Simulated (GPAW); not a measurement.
# Ge K-edge XANES of GeS (Pnma)

How does the Ge K edge of GeS (Pnma) move when the bonds are compressed or stretched?

Program: GPAW 26.7.0. Level of theory: X-ray absorption from dipole matrix elements to empty bands, plane-wave PAW PBE. Results are calculated unless marked as measured.

## 1. The starting structure

It takes space group Pnma (No. 62, orthorhombic). The conventional cell has a = 10.481 Å, b = 3.646 Å, c = 4.299 Å, α = 90.00°, β = 90.00°, γ = 90.00°. Nearest to Ge lie 3 S at 2.44 to 2.45 Å. S has 3 Ge at 2.44 to 2.45 Å nearest. Farther neighbours and most contacts between anions are not listed.

Structure file:

```cif
data_structure
_symmetry_space_group_name_H-M 'P 1'
_symmetry_Int_Tables_number 1
_cell_length_a 10.4810
_cell_length_b 3.6460
_cell_length_c 4.2990
_cell_angle_alpha 90.000
_cell_angle_beta 90.000
_cell_angle_gamma 90.000
_cell_volume 164.28
loop_
_atom_site_label
_atom_site_type_symbol
_atom_site_fract_x
_atom_site_fract_y
_atom_site_fract_z
_atom_site_occupancy
Ge1 Ge 0.87790 0.75000 0.87230 1
Ge2 Ge 0.62210 0.25000 0.37230 1
Ge3 Ge 0.37790 0.75000 0.62770 1
Ge4 Ge 0.12210 0.25000 0.12770 1
S5 S 0.15050 0.75000 0.49770 1
S6 S 0.34950 0.25000 0.99770 1
S7 S 0.65050 0.75000 0.00230 1
S8 S 0.84950 0.25000 0.50230 1
```

## 2. Ground state of the crystal

A plain self-consistent run shows whether there is a gap, which decides the set-up of the core-hole run.

The input, scf.py:

```python
import numpy as np
from ase import Atoms
from ase.parallel import parprint, paropen
from gpaw import GPAW, PW, FermiDirac, Mixer, MixerDif, setup_paths
from gpaw.test import gen
setup_paths.insert(0, '.')
gen('Ge', name='nch1s', xcname='PBE', corehole=(1, 0, 0), write_xml=True)
from gpaw.mpi import world
world.barrier()

atoms = Atoms('Ge4S4',
    cell=[[10.481, 0, 0],
     [0, 3.646, 0],
     [0, 0, 4.299]],
    scaled_positions=[[0.8779, 0.75, 0.8723],
     [0.6221, 0.25, 0.3723],
     [0.3779, 0.75, 0.6277],
     [0.1221, 0.25, 0.1277],
     [0.1505, 0.75, 0.4977],
     [0.3495, 0.25, 0.9977],
     [0.6505, 0.75, 0.0023],
     [0.8495, 0.25, 0.5023]],
    pbc=True)
atoms.calc = calc = GPAW(legacy_gpaw=True, mode=PW(430, force_complex_dtype=True), xc='PBE', setups={0: 'nch1s'},
    kpts={'size': (3, 7, 6), 'gamma': True}, occupations=FermiDirac(0.05),
    charge=0, mixer=Mixer(0.1, 5, 50), maxiter=150,
    convergence={'density': 0.0001, 'eigenstates': 1e-6}, txt='scf.txt')
energy = atoms.get_potential_energy() + calc.get_reference_energy()
ef = calc.get_fermi_level()
out = dict(energy=energy, fermi=ef, forces=atoms.get_forces().tolist())
parprint(f'all-electron energy {energy:.4f} eV, Fermi level {ef:.4f} eV')
ev = np.array([[calc.get_eigenvalues(k, s) for k in range(len(calc.get_ibz_k_points()))] for s in range(calc.get_number_of_spins())])
out['homo'], out['lumo'], out['counts'] = ev[ev < ef].max(), ev[ev > ef].min(), sorted(set((ev < ef).sum((0, 2)).tolist()))
out['filled'] = (ev[:, 0] < ef).sum(1).tolist()
import json
with paropen('out.json', 'w') as f:
    json.dump(out, f)
```

On the command line:

```
> OMP_NUM_THREADS=1 mpirun -n 4 gpaw python scf.py
```

Numbers of over 12 decimals in the logs are rounded to 6 here.

Log:

```text
Input parameters:
  convergence: {density: 0.0001,
                eigenstates: 1e-06}
  kpts: {gamma: True,
         size: (3, 7, 6)}
  maxiter: 150
  mixer: {backend: pulay,
          beta: 0.1,
          method: separate,
          nmaxold: 5,
          weight: 50}
  mode: {ecut: 430.0,
         force_complex_dtype: True,
         name: pw}
  occupations: {fixmagmom: False,
                name: fermi-dirac,
                width: 0.05}
  setups: {0: nch1s}
  xc: PBE

Initialize ...

[... PAW data sets ...]

Reference energy: -271821.031787  # eV

Spin-paired calculation

[... convergence settings ...]
Symmetries present (total): 1
  [... symmetry matrices ...]

126 k-points: 3 x 7 x 6 Monkhorst-Pack grid + [0.000000,0.000000,1/12]
64 k-points in the irreducible part of the Brillouin zone
       k-points in crystal coordinates                weights
   0:     0.00000000    0.00000000    0.00000000          1/126
   1:     0.00000000    0.00000000    0.16666667          2/126
   2:     0.00000000    0.00000000    0.33333333          2/126
   3:     0.00000000    0.00000000    0.50000000          1/126
   4:     0.00000000    0.14285714   -0.33333333          2/126
   5:     0.00000000    0.14285714   -0.16666667          2/126
   6:     0.00000000    0.14285714    0.00000000          2/126
   7:     0.00000000    0.14285714    0.16666667          2/126
   8:     0.00000000    0.14285714    0.33333333          2/126
   9:     0.00000000    0.14285714    0.50000000          2/126
          ...
  63:     0.33333333    0.42857143    0.50000000          2/126

Wave functions: Plane wave expansion
  Cutoff energy: 430.000 eV
  Number of coefficients (min, max): 3303, 3357
  Pulay-stress correction: 0.000000 eV/Ang^3 (de/decut=0.000000)
  Using FFTW library
  Wavefunction extrapolation:
    Improved wavefunction reuse through dual PAW basis

Occupation numbers: Fermi-Dirac:
  width: 0.0500  # eV

Eigensolver
   Davidson(niter=2)

Densities:
  Coarse grid: 54*18*21 grid
  Fine grid: 108*36*42 grid
  Total Charge: 0.000000

Density mixing:
  Method: separate
  Backend: pulay
  Linear mixing parameter: 0.1
  old densities: 5
  Width of damping distribution: 1.1
  Damping of long wavelength oscillations: 50

[... Hamiltonian set-up ...]
Number of atoms: 8
Number of atomic orbitals: 32
Number of bands in calculation: 28
Number of valence electrons: 40
Bands to converge: occupied

... initialized

Initializing position-dependent things.

Density initialized from atomic densities
Creating initial wave functions:
  28 bands from LCAO basis set

Positions:
   0 Ge     9.201270    2.734500    3.750018    ( 0.0000,  0.0000,  0.0000)
   1 Ge     6.520230    0.911500    1.600518    ( 0.0000,  0.0000,  0.0000)
   2 Ge     3.960770    2.734500    2.698482    ( 0.0000,  0.0000,  0.0000)
   3 Ge     1.279730    0.911500    0.548982    ( 0.0000,  0.0000,  0.0000)
   4 S      1.577390    2.734500    2.139612    ( 0.0000,  0.0000,  0.0000)
   5 S      3.663109    0.911500    4.289112    ( 0.0000,  0.0000,  0.0000)
   6 S      6.817890    2.734500    0.009888    ( 0.0000,  0.0000,  0.0000)
   7 S      8.903609    0.911500    2.159388    ( 0.0000,  0.0000,  0.0000)

Unit cell:
           periodic     x           y           z      points  spacing
  1. axis:    yes   10.481000    0.000000    0.000000    54     0.1941
  2. axis:    yes    0.000000    3.646000    0.000000    18     0.2026
  3. axis:    yes    0.000000    0.000000    4.299000    21     0.2047

  Lengths:  10.481000   3.646000   4.299000
  Angles:   90.000000  90.000000  90.000000

Effective grid spacing dv^(1/3) = 0.2004

iter:   1   -37.150340
iter:   2   -36.905328   -1.64  -1.00
iter:   3   -36.533687   -1.77  -1.08
iter:   4   -36.523655   -3.18  -1.38
iter:   5   -36.525508c  -2.68  -1.48
iter:   6   -36.522524c  -3.10  -2.08
iter:   7   -36.515132c  -3.68  -2.13
iter:   8   -36.515433c  -4.34  -2.75
iter:   9   -36.515014c  -4.30  -2.74
iter:  10   -36.514908c  -5.65  -3.07
iter:  11   -36.514907c  -6.60c -3.48
iter:  12   -36.514928c  -5.98  -3.52
iter:  13   -36.514913c  -6.16c -3.52
iter:  14   -36.514913c  -7.79c -4.47c

Converged after 14 iterations.

Dipole moment: (0.000000, 0.000000, -0.000000) |e|*Ang

Energy contributions relative to reference atoms: (reference = -271821.031787)

Kinetic:        +55.173061
Potential:      -54.533924
External:        +0.000000
XC:             -37.328523
Entropy (-ST):   -0.000001
Local:           +0.174473
SIC:             +0.000000
--------------------------
Free energy:    -36.514913
Extrapolated:   -36.514913

Showing only first 2 kpts
 Kpt  Band  Eigenvalues  Occupancy
  0    18      4.96048    2.00000
  0    19      5.80500    1.99998
  0    20      6.91946    0.00004
  0    21      8.36308    0.00000

  1    18      5.39583    2.00000
  1    19      5.69483    2.00000
  1    20      7.05846    0.00000
  1    21      8.16706    0.00000

Fermi level: 6.38127

Gap: 1.114 eV
Transition (v -> c):
  (s=0, k=0, n=19, [0.00, 0.00, 0.00]) -> (s=0, k=0, n=20, [0.00, 0.00, 0.00])
No difference between direct/indirect transitions

Forces in eV/Ang:
  0 Ge    0.12604   -0.00000    0.14075
  1 Ge   -0.12604   -0.00000    0.14074
  2 Ge    0.12604    0.00000   -0.14074
  3 Ge   -0.12604   -0.00000   -0.14075
  4 S    -0.06243    0.00000    0.14204
  5 S     0.06242    0.00000    0.14204
  6 S    -0.06242    0.00000   -0.14204
  7 S     0.06243   -0.00000   -0.14204
Scalar-relativistic atomic PBE calculation for Ge (Germanium, Z=32)
Core hole in 1s state (1s occupation: 2.0)
600 radial gridpoints.
|------------------------------------------------|
|------------------------------------------------|
[... the atom generator's iteration count ...]

Energy contributions:
-------------------------
Kinetic:    +2135.487921
XC:           -79.488075
Potential:  -4154.299381
-------------------------
Total:      -2098.299535

state      eigenvalue         ekin         rmax
-----------------------------------------------
1s^2.0 :  -402.578067   516.570767        0.031
2s^2.0 :   -50.392047    99.313451        0.176
2p^6.0 :   -44.053847    96.683337        0.141
3s^2.0 :    -6.189055    22.627798        0.542
3p^6.0 :    -4.249364    20.218859        0.543
3d^10.0:    -1.077204    14.952205        0.504
4s^2.0 :    -0.430924     2.451414        1.743
4p^2.0 :    -0.143178     1.312922        2.215
-----------------------------------------------
(units: Bohr and Hartree)

Generating PAW setup
Kinetic energy of the core from tauc = 2151.385551
Cutoffs:
rc(s)=1.900
rc(p)=1.900
rc(d)=1.900
rc(vbar)=1.710
rc(comp)=1.900
rc(nct)=1.900

Kinetic energy of the core states: 2127.959251
Charge: 0.0
Core electrons: 28.0
Valence electrons: 4.0
Pseudo-core charge: 2.332937
Shape function alpha=2.770
Pseudo-electron charge 6.567562
state    eigenvalue         norm
--------------------------------
4s(2) :    -0.430924     1.107261
*s    :     0.569076
4p(2) :    -0.143178     1.010051
*p    :     0.856822
*d    :     0.000000
--------------------------------

Diagonalizing with gridspacing h=0.050

state   all-electron     PAW
-------------------------------
4s:      -0.430924    -0.431199
4p:      -0.143178    -0.143361
*d:                    0.031896
*f:                    0.067241
-------------------------------
all-electron energy -271857.5467 eV, Fermi level 6.3813 eV
```

The job ended after 35 s (4 MPI ranks of Arm Neoverse V1, shared host; peak memory 0.23 GiB; 2.4 min of CPU time).

The mesh shows a gap of 1.11 eV, so the hole is first treated in a charged cell, without the excited electron.

## 3. Reference energy of the supercell

The photon energy needs a difference of total energies, so the cell and mesh of the coming hole run are first run without a hole.

scf.py, as its differences from that of step 2:

```diff
@@ -10,17 +10,25 @@
 
-atoms = Atoms('Ge4S4',
-    cell=[[10.481, 0, 0],
-     [0, 3.646, 0],
-     [0, 0, 4.299]],
-    scaled_positions=[[0.8779, 0.75, 0.8723],
-     [0.6221, 0.25, 0.3723],
-     [0.3779, 0.75, 0.6277],
-     [0.1221, 0.25, 0.1277],
-     [0.1505, 0.75, 0.4977],
-     [0.3495, 0.25, 0.9977],
-     [0.6505, 0.75, 0.0023],
-     [0.8495, 0.25, 0.5023]],
+atoms = Atoms('Ge8S8',
+    cell=[[0, 3.646, 4.299],
+     [0, -3.646, 4.299],
+     [10.481, 0, 0]],
+    scaled_positions=[[0.81115, 0.06115, 0.8779],
+     [0.31115, 0.56115, 0.8779],
+     [0.31115, 0.06115, 0.6221],
+     [0.81115, 0.56115, 0.6221],
+     [0.68885, 0.93885, 0.3779],
+     [0.18885, 0.43885, 0.3779],
+     [0.18885, 0.93885, 0.1221],
+     [0.68885, 0.43885, 0.1221],
+     [0.62385, 0.87385, 0.1505],
+     [0.12385, 0.37385, 0.1505],
+     [0.62385, 0.37385, 0.3495],
+     [0.12385, 0.87385, 0.3495],
+     [0.37615, 0.62615, 0.6505],
+     [0.87615, 0.12615, 0.6505],
+     [0.37615, 0.12615, 0.8495],
+     [0.87615, 0.62615, 0.8495]],
     pbc=True)
 atoms.calc = calc = GPAW(legacy_gpaw=True, mode=PW(430, force_complex_dtype=True), xc='PBE', setups={0: 'nch1s'},
-    kpts={'size': (3, 7, 6), 'gamma': True}, occupations=FermiDirac(0.05),
+    kpts={'size': (3, 3, 2), 'gamma': True}, occupations=FermiDirac(0.02),
     charge=0, mixer=Mixer(0.1, 5, 50), maxiter=150,
```

Log:

```text
Input parameters:
  convergence: {density: 0.0001,
                eigenstates: 1e-06}
  kpts: {gamma: True,
         size: (3, 3, 2)}
  maxiter: 150
  mixer: {backend: pulay,
          beta: 0.1,
          method: separate,
          nmaxold: 5,
          weight: 50}
  mode: {ecut: 430.0,
         force_complex_dtype: True,
         name: pw}
  occupations: {fixmagmom: False,
                name: fermi-dirac,
[...]
4s(2) :    -0.430924     1.107261
*s    :     0.569076
4p(2) :    -0.143178     1.010051
*p    :     0.856822
*d    :     0.000000
--------------------------------

Diagonalizing with gridspacing h=0.050

state   all-electron     PAW
-------------------------------
4s:      -0.430924    -0.431199
4p:      -0.143178    -0.143361
*d:                    0.031896
*f:                    0.067241
-------------------------------
all-electron energy -543714.9734 eV, Fermi level 6.2625 eV
[key lines of the parts left out:]
Converged after 14 iterations.
Dipole moment: (0.000000, -0.000000, 0.000000) |e|*Ang
Free energy:    -72.910567
Fermi level: 6.26251
```

The job ended after 28 s (4 MPI ranks; peak memory 0.24 GiB; 1.9 min of CPU time).

Reference energy: -543714.973 eV with the cores included.

[end of part 1 of 4]

[Banner, clock and machine lines of the logs are left out without a mark of their own.]

[Logs are printed without paths, hosts, clocks, repeated set-up lines and the standing remarks that a program may print on its own settings, such as how far it seeks lower states.]

[Hosts, paths, dates, database ids (printed as entryN), source tags and the programs' standing remarks are cut or masked in the printed files.]

[Lists of maxima count a maximum above −3 eV only where it reaches 4 % of the highest in the window and stands out from its surroundings by 2 % of it (1.5 % where it reaches 55 %); shoulders and weaker maxima are passed over, and of the rest the first, up to two pre-edge ones and the few strongest are named.]
